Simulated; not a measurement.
## The substitutional impurity Cu_Si in SiO2 (P3_121) at charge 0

Wanted: the geometry of Cu_Si at charge 0 in SiO2 (P3_121), and the states that it brings. We take a cell of 72 host atoms with 1 Si taken out and 1 Cu put in.

Calculated with an electronic-structure code; plane-wave PAW DFT, r2SCAN; relaxation and single points of a defect supercell.

## 1. Set-up

The cell holds 72 atoms: 23 Si, 48 O and 1 Cu. Its edges and angles: a = 9.842 Å, b = 9.842 Å, c = 10.833 Å, α = 90.0°, β = 90.0°, γ = 120.0°. It derives from SiO2 (space group P3_121). Nearest the centre at fractional (0.266, 0.266, 0.500): Cu10 at 0.00 Å, O9 at 1.61 Å, O14 at 1.61 Å, O16 at 1.62 Å, O4 at 1.62 Å, Si30 at 3.06 Å, Si38 at 3.06 Å, Si12 at 3.06 Å.

Known beforehand: the electronic dielectric constant, (2.49, 2.49, 2.52), and the static one, (4.64, 4.64, 4.86), computed on the host (DFPT, PBEsol, on the r2SCAN cell), and a cell off the functional's own equilibrium shifts the ionic part.

The cell's shortest repeat is 9.8 Å.

Spin is on, and the cell's moment is fixed at 1 μB.

## 2. Relaxing the atoms, r2SCAN

Random displacements of about 0.05 Å break the site symmetry at the start, so that the relaxation can reach a distorted minimum if there is one. Forces are taken at one point at (¼, ¼, ¼). The electron count is odd, so at least one spin is unpaired; this run locks the moment at 1 μB.

The input, q0_M1.relax/input.yaml:

```yaml
crystal:
  lattice:
    - [9.84220413, 0.0, 0.0]
    - [-4.92110207, 8.52359881, 0.0]
    - [0.0, 0.0, 10.83306953]
  atoms:
    - { symbol: Si, position: [0.26551436, 0.26551436, 0.0] }
    - { symbol: Si, position: [0.0, 0.23448564, 0.33333333] }
    - { symbol: Si, position: [0.23448564, 0.0, 0.16666667] }
    - { symbol: O, position: [0.13451903, 0.2066065, 0.39229212] }
    - { symbol: O, position: [0.2933935, 0.42791253, 0.05895878] }
    - { symbol: O, position: [0.07208747, 0.36548097, 0.22562545] }
    - { symbol: O, position: [0.2066065, 0.13451903, 0.10770788] }
    - { symbol: O, position: [0.36548097, 0.07208747, 0.27437455] }
    - { symbol: O, position: [0.42791253, 0.2933935, 0.44104122] }
    - { symbol: Cu, position: [0.26551436, 0.26551436, 0.5], spin: 1.0 }
    - { symbol: Si, position: [0.0, 0.23448564, 0.83333333] }
    - { symbol: Si, position: [0.23448564, 0.0, 0.66666667] }
    - { symbol: O, position: [0.13451903, 0.2066065, 0.89229212] }
    - { symbol: O, position: [0.2933935, 0.42791253, 0.55895878] }
    - { symbol: O, position: [0.07208747, 0.36548097, 0.72562545] }
    - { symbol: O, position: [0.2066065, 0.13451903, 0.60770788] }
    - { symbol: O, position: [0.36548097, 0.07208747, 0.77437455] }
    - { symbol: O, position: [0.42791253, 0.2933935, 0.94104122] }
    - { symbol: Si, position: [0.26551436, 0.76551436, 0.0] }
    - { symbol: Si, position: [0.0, 0.73448564, 0.33333333] }
    - { symbol: Si, position: [0.23448564, 0.5, 0.16666667] }
    - { symbol: O, position: [0.13451903, 0.7066065, 0.39229212] }
    - { symbol: O, position: [0.2933935, 0.92791253, 0.05895878] }
    - { symbol: O, position: [0.07208747, 0.86548097, 0.22562545] }
    - { symbol: O, position: [0.2066065, 0.63451903, 0.10770788] }
    - { symbol: O, position: [0.36548097, 0.57208747, 0.27437455] }
    - { symbol: O, position: [0.42791253, 0.7933935, 0.44104122] }
    - { symbol: Si, position: [0.26551436, 0.76551436, 0.5] }
    - { symbol: Si, position: [0.0, 0.73448564, 0.83333333] }
    - { symbol: Si, position: [0.23448564, 0.5, 0.66666667] }
    - { symbol: O, position: [0.13451903, 0.7066065, 0.89229212] }
    - { symbol: O, position: [0.2933935, 0.92791253, 0.55895878] }
    - { symbol: O, position: [0.07208747, 0.86548097, 0.72562545] }
    - { symbol: O, position: [0.2066065, 0.63451903, 0.60770788] }
    - { symbol: O, position: [0.36548097, 0.57208747, 0.77437455] }
    - { symbol: O, position: [0.42791253, 0.7933935, 0.94104122] }
    - { symbol: Si, position: [0.76551436, 0.26551436, 0.0] }
    - { symbol: Si, position: [0.5, 0.23448564, 0.33333333] }
    - { symbol: Si, position: [0.73448564, 0.0, 0.16666667] }
    - { symbol: O, position: [0.63451903, 0.2066065, 0.39229212] }
    - { symbol: O, position: [0.7933935, 0.42791253, 0.05895878] }
    - { symbol: O, position: [0.57208747, 0.36548097, 0.22562545] }
    - { symbol: O, position: [0.7066065, 0.13451903, 0.10770788] }
    - { symbol: O, position: [0.86548097, 0.07208747, 0.27437455] }
    - { symbol: O, position: [0.92791253, 0.2933935, 0.44104122] }
    - { symbol: Si, position: [0.76551436, 0.26551436, 0.5] }
    - { symbol: Si, position: [0.5, 0.23448564, 0.83333333] }
    - { symbol: Si, position: [0.73448564, 0.0, 0.66666667] }
    - { symbol: O, position: [0.63451903, 0.2066065, 0.89229212] }
    - { symbol: O, position: [0.7933935, 0.42791253, 0.55895878] }
    - { symbol: O, position: [0.57208747, 0.36548097, 0.72562545] }
    - { symbol: O, position: [0.7066065, 0.13451903, 0.60770788] }
    - { symbol: O, position: [0.86548097, 0.07208747, 0.77437455] }
    - { symbol: O, position: [0.92791253, 0.2933935, 0.94104122] }
    - { symbol: Si, position: [0.76551436, 0.76551436, 0.0] }
    - { symbol: Si, position: [0.5, 0.73448564, 0.33333333] }
    - { symbol: Si, position: [0.73448564, 0.5, 0.16666667] }
    - { symbol: O, position: [0.63451903, 0.7066065, 0.39229212] }
    - { symbol: O, position: [0.7933935, 0.92791253, 0.05895878] }
    - { symbol: O, position: [0.57208747, 0.86548097, 0.22562545] }
    - { symbol: O, position: [0.7066065, 0.63451903, 0.10770788] }
    - { symbol: O, position: [0.86548097, 0.57208747, 0.27437455] }
    - { symbol: O, position: [0.92791253, 0.7933935, 0.44104122] }
    - { symbol: Si, position: [0.76551436, 0.76551436, 0.5] }
    - { symbol: Si, position: [0.5, 0.73448564, 0.83333333] }
    - { symbol: Si, position: [0.73448564, 0.5, 0.66666667] }
    - { symbol: O, position: [0.63451903, 0.7066065, 0.89229212] }
    - { symbol: O, position: [0.7933935, 0.92791253, 0.55895878] }
    - { symbol: O, position: [0.57208747, 0.86548097, 0.72562545] }
    - { symbol: O, position: [0.7066065, 0.63451903, 0.60770788] }
    - { symbol: O, position: [0.86548097, 0.57208747, 0.77437455] }
    - { symbol: O, position: [0.92791253, 0.7933935, 0.94104122] }
  host:
    repeats: [2, 2, 2]
    atoms:
      - { symbol: Si, position: [0.53102872, 0.53102872, 0.0] }
      - { symbol: Si, position: [0.0, 0.46897128, 0.66666667] }
      # ... 7 more atoms of the perfect host
basis:
  ecutwfc: 500
  xc_grid: 2
hamiltonian:
  xc: r2scan
  pseudopotentials: { kind: paw, paw: { folder: soft_1 } }
kpoints:
  mp_grid: { grid: [1, 1, 1], shift: [0.25, 0.25, 0.25] }
magnetization:
  spin_polarized: true
  initial_magnetization: 1
  spin_locking: { lock_magnetization: hard }
scf:
  occupations: { method: fixed }
  max_iter: 60
output:
  forces: true
  charged_corrections:
    epsilon: [2.49, 2.49, 2.52]
    static_epsilon: [4.64, 4.64, 4.86]
    defect_position: [0.265514, 0.265514, 0.5]
relax:
  f_tol: 0.02
  max_steps: 80
  random_displacement: { amplitude: 0.05, seed: 3183 }
checkpoint:
  write: "../q0_M1.relax.run"
  compress: false
  write_wavefunctions: true
  write_every: 100000
```

Run with:

```
$ dft run input.yaml --threads 4 --pin off --max-ram 15073MiB --backend cpu --events-out ev --progress --plain --runs-dir out
```

Numbers of over 12 decimals in the logs are rounded to 6 here.

Log:

```text
[... repeated set-up lines and file paths are left out, and long positions are rounded to six places ...]
Warning: This run holds its total moment fixed (magnetization.spin_locking.lock_magnetization: hard) and mixes its density by anderson or broyden (scf.mixing.algorithm, typed or taken by auto). [...]
Engine: dft, aarch64-unknown-linux-gnu
Pseudopotentials: kind: paw
Pseudopotential: Si, paw, valence charge 4, recommended cutoff 500 eV (meta_gga), soft_1/Si.paw
Pseudopotential: O, paw, valence charge 6, recommended cutoff 500 eV (meta_gga), soft_1/O.paw
Pseudopotential: Cu, paw, valence charge 19, recommended cutoff 500 eV (meta_gga), soft_1/Cu.paw
Functional definition: r2SCAN
  parameter k0 = 0.174
  parameter k1 = 0.065
  parameter a1 = 4.9479
  exchange = r2scan_x(k0 = k0, k1 = k1, a1 = a1)
  correlation = r2scan_c
Crystal: 72 atoms, lattice volume = 908.797 Å³
Basis set: ecut = 500 eV, 23025 PW (Γ), exchange–correlation on 144×144×160 points (8 copies of the dense FFT grid, shifted against one another)
Bands: 272, of which v1, the nominal top of the filled ones, is band 200 counted from 1 (199 counted from 0)
Symmetry: 1 space group operations
k-points: 1
Non-local potential: Si, projectors of the file, l = 0: 2, l = 1: 2, l = 2: 1
Non-local potential: O, projectors of the file, l = 0: 2, l = 1: 2, l = 2: 1
Non-local potential: Cu, projectors of the file, l = 0: 3, l = 1: 2, l = 2: 3, l = 3: 1
PAW form: soft (Blöchl's): semilocal exchange-correlation on the pseudo side does not see the compensation charge
PAW frozen core: Si, regenerated for the run's functional (the file was generated under x = pbe(κ = 0.804, μ = 0.219515), c = pbe(β = 0.066725))
PAW frozen core: O, regenerated for the run's functional (the file was generated under x = pbe(κ = 0.804, μ = 0.219515), c = pbe(β = 0.066725))
PAW frozen core: Cu, regenerated for the run's functional (the file was generated under x = pbe(κ = 0.804, μ = 0.219515), c = pbe(β = 0.066725))
PAW one-centre angular grid: Si, 302 points (default); XC on 160 Gauss nodes
PAW one-centre angular grid: O, 302 points (default); XC on 160 Gauss nodes
PAW one-centre angular grid: Cu, 590 points (default); XC on 160 Gauss nodes
Initial density: superposition of atomic densities (chi_scale 0.1, normalization cell, long waves kept (reshape's long-wave potential 0.49 eV rms))
Starting moments: Σ|m| = 1 μB on 1 of 72 sites
Initial wavefunctions: pseudopotential atomic-orbital guess
Functional: x = r2scan, c = r2scan; τ floored in thin density (d = 2e-4 eV/Å³)
SCF iter   1: F=—  HF=-48731.000980 eV  |F-HF|=—  |Δ(HF+E_count)|=         —  Δρ=7.97e-2 (↑6.62e-2 ↓7.97e-2)  dr2=2.03e2  dr2_τ=3.95e0  dr2_m=2.50e0  M=1.000 μB ∫|m|=1.065 μB  β_m=1.20  ethr=3.10e-3  ⟨swp⟩=5.0  Hψ=2198  notcnv=0  defer=140
preconditioner: auto → Resta (q_TF=auto, 2.379 Å⁻¹)  ε∞=2.6  [insulator: Δε(μ)=0.069 eV  Ē_g=19.230 eV  n_scr=212 (ndim 8)  ℏωp=24.4 eV  f_vac=0.008  ε∞_Penn≈2.6]
spin=Collinear: Resta preconditioning applied to the charge; magnetization (m = ρ↑ − ρ↓) channel mixes plain (no charge-response kernel on spin).
SCF iter   2: F=—  HF=-48700.891210 eV  |F-HF|=—  |Δ(HF+E_count)|=    3.01e1  Δρ=5.44e-2 (↑3.48e-2 ↓5.44e-2)  dr2=5.42e1  dr2_τ=5.87e-1  dr2_m=2.47e0  M=1.000 μB ∫|m|=1.289 μB  β_m=1.20  ethr=3.10e-3  ⟨swp⟩=4.0  Hψ=979  notcnv=0  defer=141  κ⁻¹=1.0e0(r=1)
SCF iter   3: F=—  HF=-48697.797938 eV  |F-HF|=—  |Δ(HF+E_count)|=    3.09e0  Δρ=2.76e-2 (↑2.26e-2 ↓2.76e-2)  dr2=1.76e1  dr2_τ=2.14e-1  dr2_m=4.64e-1  M=1.000 μB ∫|m|=1.168 μB  β_m=1.20  ethr=3.10e-3  ⟨swp⟩=5.0  Hψ=977  notcnv=0  defer=141  κ⁻¹=1.4e-1(r=2)
SCF iter   4: F=—  HF=-48697.601271 eV  |F-HF|=—  |Δ(HF+E_count)|=   1.97e-1  Δρ=1.69e-2 (↑1.49e-2 ↓1.69e-2)  dr2=5.08e0  dr2_τ=1.04e-1  dr2_m=1.08e-1  M=1.000 μB ∫|m|=1.198 μB  β_m=1.20  ethr=3.10e-3  ⟨swp⟩=3.0  Hψ=967  notcnv=0  defer=141  κ⁻¹=3.9e-2(r=3)
SCF iter   5: F=—  HF=-48698.363535 eV  |F-HF|=—  |Δ(HF+E_count)|=   7.62e-1  Δρ=1.05e-2 (↑9.84e-3 ↓1.05e-2)  dr2=1.69e0  dr2_τ=3.74e-2  dr2_m=1.17e-2  M=1.000 μB ∫|m|=1.233 μB  β_m=1.20  ethr=1.27e-3  ⟨swp⟩=2.0  Hψ=863  notcnv=0  defer=141  κ⁻¹=5.1e-3(r=4)
SCF iter   6: F=—  HF=-48698.665222 eV  |F-HF|=—  |Δ(HF+E_count)|=   3.02e-1  Δρ=6.94e-3 (↑6.94e-3 ↓6.02e-3)  dr2=7.44e-1  dr2_τ=1.74e-2  dr2_m=2.87e-2  M=1.000 μB ∫|m|=1.382 μB  β_m=1.20  ethr=4.25e-4  ⟨swp⟩=2.0  Hψ=514  notcnv=0  defer=141  κ⁻¹=2.7e-3(r=5)
SCF iter   7: F=—  HF=-48698.859600 eV  |F-HF|=—  |Δ(HF+E_count)|=   1.94e-1  Δρ=3.99e-3 (↑3.99e-3 ↓3.50e-3)  dr2=2.05e-1  dr2_τ=2.50e-3  dr2_m=1.97e-2  M=1.000 μB ∫|m|=1.710 μB  β_m=1.20  ethr=1.87e-4  ⟨swp⟩=2.5  Hψ=815  notcnv=0  defer=141  κ⁻¹=3.9e-4(r=6)
SCF iter   8: F=—  HF=-48698.910158 eV  |F-HF|=—  |Δ(HF+E_count)|=   5.06e-2  Δρ=2.72e-3 (↑2.46e-3 ↓2.72e-3)  dr2=9.13e-2  dr2_τ=9.64e-4  dr2_m=2.11e-3  M=1.000 μB ∫|m|=1.783 μB  β_m=1.20  ethr=5.14e-5  ⟨swp⟩=2.0  Hψ=963  notcnv=0  defer=141  κ⁻¹=1.1e-4(r=7)
SCF iter   9: F=—  HF=-48699.017483 eV  |F-HF|=—  |Δ(HF+E_count)|=   1.07e-1  Δρ=1.49e-3 (↑1.42e-3 ↓1.49e-3)  dr2=2.79e-2  dr2_τ=3.19e-4  dr2_m=1.04e-3  M=1.000 μB ∫|m|=1.798 μB  β_m=1.20  ethr=2.29e-5  ⟨swp⟩=3.0  Hψ=816  notcnv=0  defer=141  κ⁻¹=4.0e-5(r=8)
[...]
relax step   6: F+E_penalty+E_count = -48703.57701884 eV  Δ(F+E_penalty+E_count) = -4.884e-3 eV  max|allowed force component| = 1.795e-1 eV/Å  Δτ_max = 0.0452 Å  (12 SCF iters, dr2 threshold 2.18e-6 eV, accepted)
relax step   7: F+E_penalty+E_count = -48703.58460903 eV  Δ(F+E_penalty+E_count) = -7.590e-3 eV  max|allowed force component| = 6.057e-2 eV/Å  Δτ_max = 0.0228 Å  (7 SCF iters, dr2 threshold 1.36e-5 eV, accepted)
relax step   8: F+E_penalty+E_count = -48703.58957259 eV  Δ(F+E_penalty+E_count) = -4.964e-3 eV  max|allowed force component| = 4.626e-2 eV/Å  Δτ_max = 0.0460 Å  (14 SCF iters, dr2 threshold 4.18e-7 eV, accepted)
relax step   9: F+E_penalty+E_count = -48703.57881407 eV  Δ(F+E_penalty+E_count) = +1.076e-2 eV  max|allowed force component| = 2.840e-1 eV/Å  Δτ_max = 0.0497 Å  (14 SCF iters, rejected (line search))
[...]
relax step  10: F+E_penalty+E_count = -48703.59102460 eV  Δ(F+E_penalty+E_count) = -1.452e-3 eV  max|allowed force component| = 1.840e-2 eV/Å  Δτ_max = 0.0139 Å  (15 SCF iters, accepted)
NSCF: frozen V_eff on 1 k-points
the band table was solved once a step of the walk had ended and its energy, with any forces and stress, was formed, with the checks that follow a solve (2915 applications of the Hamiltonian). They found nothing against the state; [...]
iter 1 solved again at ethr=2.45e-12 eV; its pass at ethr=3.10e-3 eV (dr2=9.78e-9 eV) is discarded
SCF iter   1: F=—  HF=-48703.591025 eV  |F-HF|=—  |Δ(HF+E_count)|=         —  Δρ=8.36e-7 (↑7.91e-7 ↓8.36e-7)  dr2=9.76e-9  dr2_τ=1.33e-10  dr2_m=1.34e-9  M=1.000 μB ∫|m|=1.516 μB  β_m=1.20  ethr=2.45e-12  ⟨swp⟩=2.5  Hψ=1850  notcnv=0
SCF iter   2: F=-48703.591025 eV  HF=-48703.591025 eV  |F-HF|=3.55e-8  |Δ(HF+E_count)|=   1.93e-8  Δρ=7.11e-7 (↑7.11e-7 ↓6.87e-7)  dr2=6.76e-9  dr2_τ=9.04e-11  dr2_m=1.03e-9  M=1.000 μB ∫|m|=1.516 μB  ethr=2.45e-12  ⟨swp⟩=3.0  Hψ=1077  notcnv=0
SCF 11 converged in 2 iterations: F = -48703.591025 eV  dr2 = 6.76e-9
NSCF: frozen V_eff on 1 k-points
the band table was solved once a step of the walk had ended and its energy, with any forces and stress, was formed, with the checks that follow a solve (1893 applications of the Hamiltonian). They found nothing against the state; [...]
SCF converged after 2 iterations
Stability not checked: this state was not tested for a lower state beside it, because the mixer in use, unlike msr1, does not test its closes by its own steps (another_mixer; see scf.mixing.algorithm and scf.lower_state_search)
Magnetization: 1.0000 μB (200.0000 up, 199.0000 down)
Absolute magnetization: 1.5965 μB (∫|ρ↑−ρ↓|, with the PAW one-centre terms)
Spin contamination: 0.2542 ħ² per cell (⟨S²⟩ above its minimum at these occupations)
Per-site moments (μB) at R_I (Å): [(-2.1482213934057964e-5, 0.665959), (0.000718036, 0.667330), (-1.0112555803049595e-5, 0.664767), [... 69 left out ...]
Free energy (F): -48703.591025 eV
Harris-Foulkes:  -48703.591025 eV  (|F-HF|=3.55e-8)
Internal energy: -48703.591025 eV  (E = F + TS)
E sigma→0 (E₀):  -48703.591025 eV
Fermi energy:    2.435944 (↑ 2.365762, ↓ 2.435944) eV
--- Per-component energies (eV) ---
  E_band       = -2559.946879
  E_kinetic    = 9596.699201
  E_local      = -30934.425734  (includes V_loc(G=0)·N_el)
  E_nonlocal   = 3843.998820
  E_hartree    = 11901.331959
  E_xc         = -4727.520816
  E_vxc        = -6257.317585  (∫ρ·V_xc dr)
  E_paw        = -21690.089395  (= ΣΔE_a)
  E_vpaw       = -3003.909292  (= ΣTr[D̂ρ^β])
  E_aug_tail   = 0.013937  (compensation charges beyond the density's cutoff)
  E_vtau       = 392.331020  (kinetic-family band-sum trace: ∫τ·v_τ [+ j·A + Jᵃ·Aᵃ] dr)
  E_ewald      = -16690.006754
  E_core_change = -3.592242  (= ΣΔE_core)
  E_smearing   = -0.000000  (= −TS)
  E_closure    = -0.000000  (closes the sum)
  Σ components = -48703.591025   (vs F -48703.591025, Δ=0.00e0)
--- Forces (eV/Å), atoms counted from 1 ---
  atom   1  Si     0.00348866    -0.00032818    -0.00478119
  atom   2  Si    -0.00617217     0.00240180     0.00533181
  [... 1 atom left out ...]
  atom   4  O     -0.00951604    -0.00742867    -0.01148073
  [... 4 atoms left out ...]
  atom   9  O      0.00189830    -0.00451394     0.01258267
  atom  10  Cu    -0.00818120     0.01031018     0.01841843
  [... 1 atom left out ...]
  atom  12  Si     0.00064619    -0.00962331    -0.00565572
  [... 1 atom left out ...]
  atom  14  O     -0.01196666     0.00051307    -0.00011717
  [... 1 atom left out ...]
  atom  16  O     -0.00232292     0.00685532    -0.00243781
  [... 13 atoms left out ...]
  atom  30  Si     0.00308155    -0.01080769    -0.00640281
  [... 1 atom left out ...]
  atom  32  O      0.00146729    -0.00382002     0.00313903
  [... 5 atoms left out ...]
  atom  38  Si     0.01441188    -0.00819505    -0.00961700
  [... 34 atoms left out ...]
  max |Σ_I F_I| component: 1.39e-3 eV/Å
--- Band table (eV) ---
  k-point 0 ↑: bands = ["-115.2459", "-71.2372", "-71.0449", "-70.7276", [... 264 left out ...] "14.9409", "14.9937", "15.0734", "15.0964"]
  k-point 0 ↓: bands = ["-114.4080", "-70.5746", "-70.2838", "-69.7215", [... 264 left out ...] "14.9529", "15.0072", "15.0787", "15.1014"]
--- Relaxed structure (10 steps of the walk, 9 accepted, 0 SCFs on fresh bases) ---
  F+E_penalty+E_count = -48703.59102460 eV   max|allowed force component| = 1.840e-2 eV/Å
  atoms:
    - { symbol: Si, position: [0.268217, 0.268256, -0.000339] }
    - { symbol: Si, position: [0.008619, 0.234862, 0.329706] }
    [... 1 atom left out ...]
    - { symbol: O, position: [0.157731, 0.212802, 0.366517] }
    [... 4 atoms left out ...]
    - { symbol: O, position: [0.445079, 0.261275, 0.456976] }
    - { symbol: Cu, position: [0.284812, 0.285387, 0.499778] }
    [... 1 atom left out ...]
    - { symbol: Si, position: [0.234848, 0.008380, 0.669276] }
    [... 1 atom left out ...]
    - { symbol: O, position: [0.264307, 0.447410, 0.543526] }
    [... 1 atom left out ...]
    - { symbol: O, position: [0.208877, 0.154673, 0.630497] }
    [... 13 atoms left out ...]
    - { symbol: Si, position: [0.221332, 0.508654, 0.668283] }
    [... 1 atom left out ...]
    - { symbol: O, position: [0.283838, 0.938143, 0.553593] }
    [... 5 atoms left out ...]
    - { symbol: Si, position: [0.507969, 0.220907, 0.332113] }
    [... 34 atoms left out ...]
```

Run time: 7.7 min. Hardware: 4 threads of Arm Neoverse V2, shared host; peak memory 3.7 GiB; 31 min of CPU time.

Step by step:

| step | energy less that of the first step (eV) | largest force component (eV/Å) |
| --- | --- | --- |
| 1 | 0.0000 | 4.6341 |
| 2 | -2.6446 | 2.4054 |
| 3 | -4.1968 | 0.9382 |
| 4 | -4.4658 | 0.2596 |
| 5 | -4.4916 | 0.1689 |
| 6 | -4.4964 | 0.1795 |
| 7 | -4.5040 | 0.0606 |
| 8 | -4.5090 | 0.0463 |
| 9 | -4.4982 | 0.2840 |
| 10 | -4.5104 | 0.0184 |

Relaxation step 9 was tried and not accepted.

The atoms that moved most (Å, from the sites as typed, ahead of the random displacement, the mean shift of all atoms taken out):

| atom | dx | dy | dz | length |
| --- | --- | --- | --- | --- |
| O9 | 0.328 | -0.271 | 0.176 | 0.460 |
| O14 | -0.382 | 0.169 | -0.164 | 0.449 |
| O4 | 0.199 | 0.056 | -0.276 | 0.345 |
| O16 | -0.076 | 0.175 | 0.250 | 0.315 |
| O40 | 0.213 | -0.044 | -0.134 | 0.256 |
| O34 | -0.145 | 0.163 | 0.131 | 0.254 |
| Cu10 | 0.093 | 0.173 | 0.001 | 0.196 |
| Si30 | -0.171 | 0.077 | 0.021 | 0.189 |

The largest force component ends at 0.0184 eV/Å, within the tolerance of 0.02 eV/Å. The energy fell by 4.51 eV, counted from the randomly displaced start.

Neighbours of Cu10 at the end:

| atom | distance (Å) |
| --- | --- |
| O14 | 1.769 |
| O9 | 1.770 |
| O16 | 1.805 |
| O4 | 1.807 |
| Si2 | 3.111 |
| Si12 | 3.115 |
| Si38 | 3.150 |
| Si30 | 3.150 |

(Continued in part 2 of 2.)

[Logs are printed without paths, hosts, clocks, repeated set-up lines and the standing remarks that a program may print on its own settings, such as how far it seeks lower states.]

[Hosts, paths, dates, database ids (printed as entryN), source tags and the programs' standing remarks are cut or masked in the printed files.]

[A defect's name tells the site on which it was built; relaxed atoms can leave that site.]

[For some hosts the program warned that the k-mesh of the response run may be too coarse for force constants and the static dielectric constant; such warnings are not shown here.]
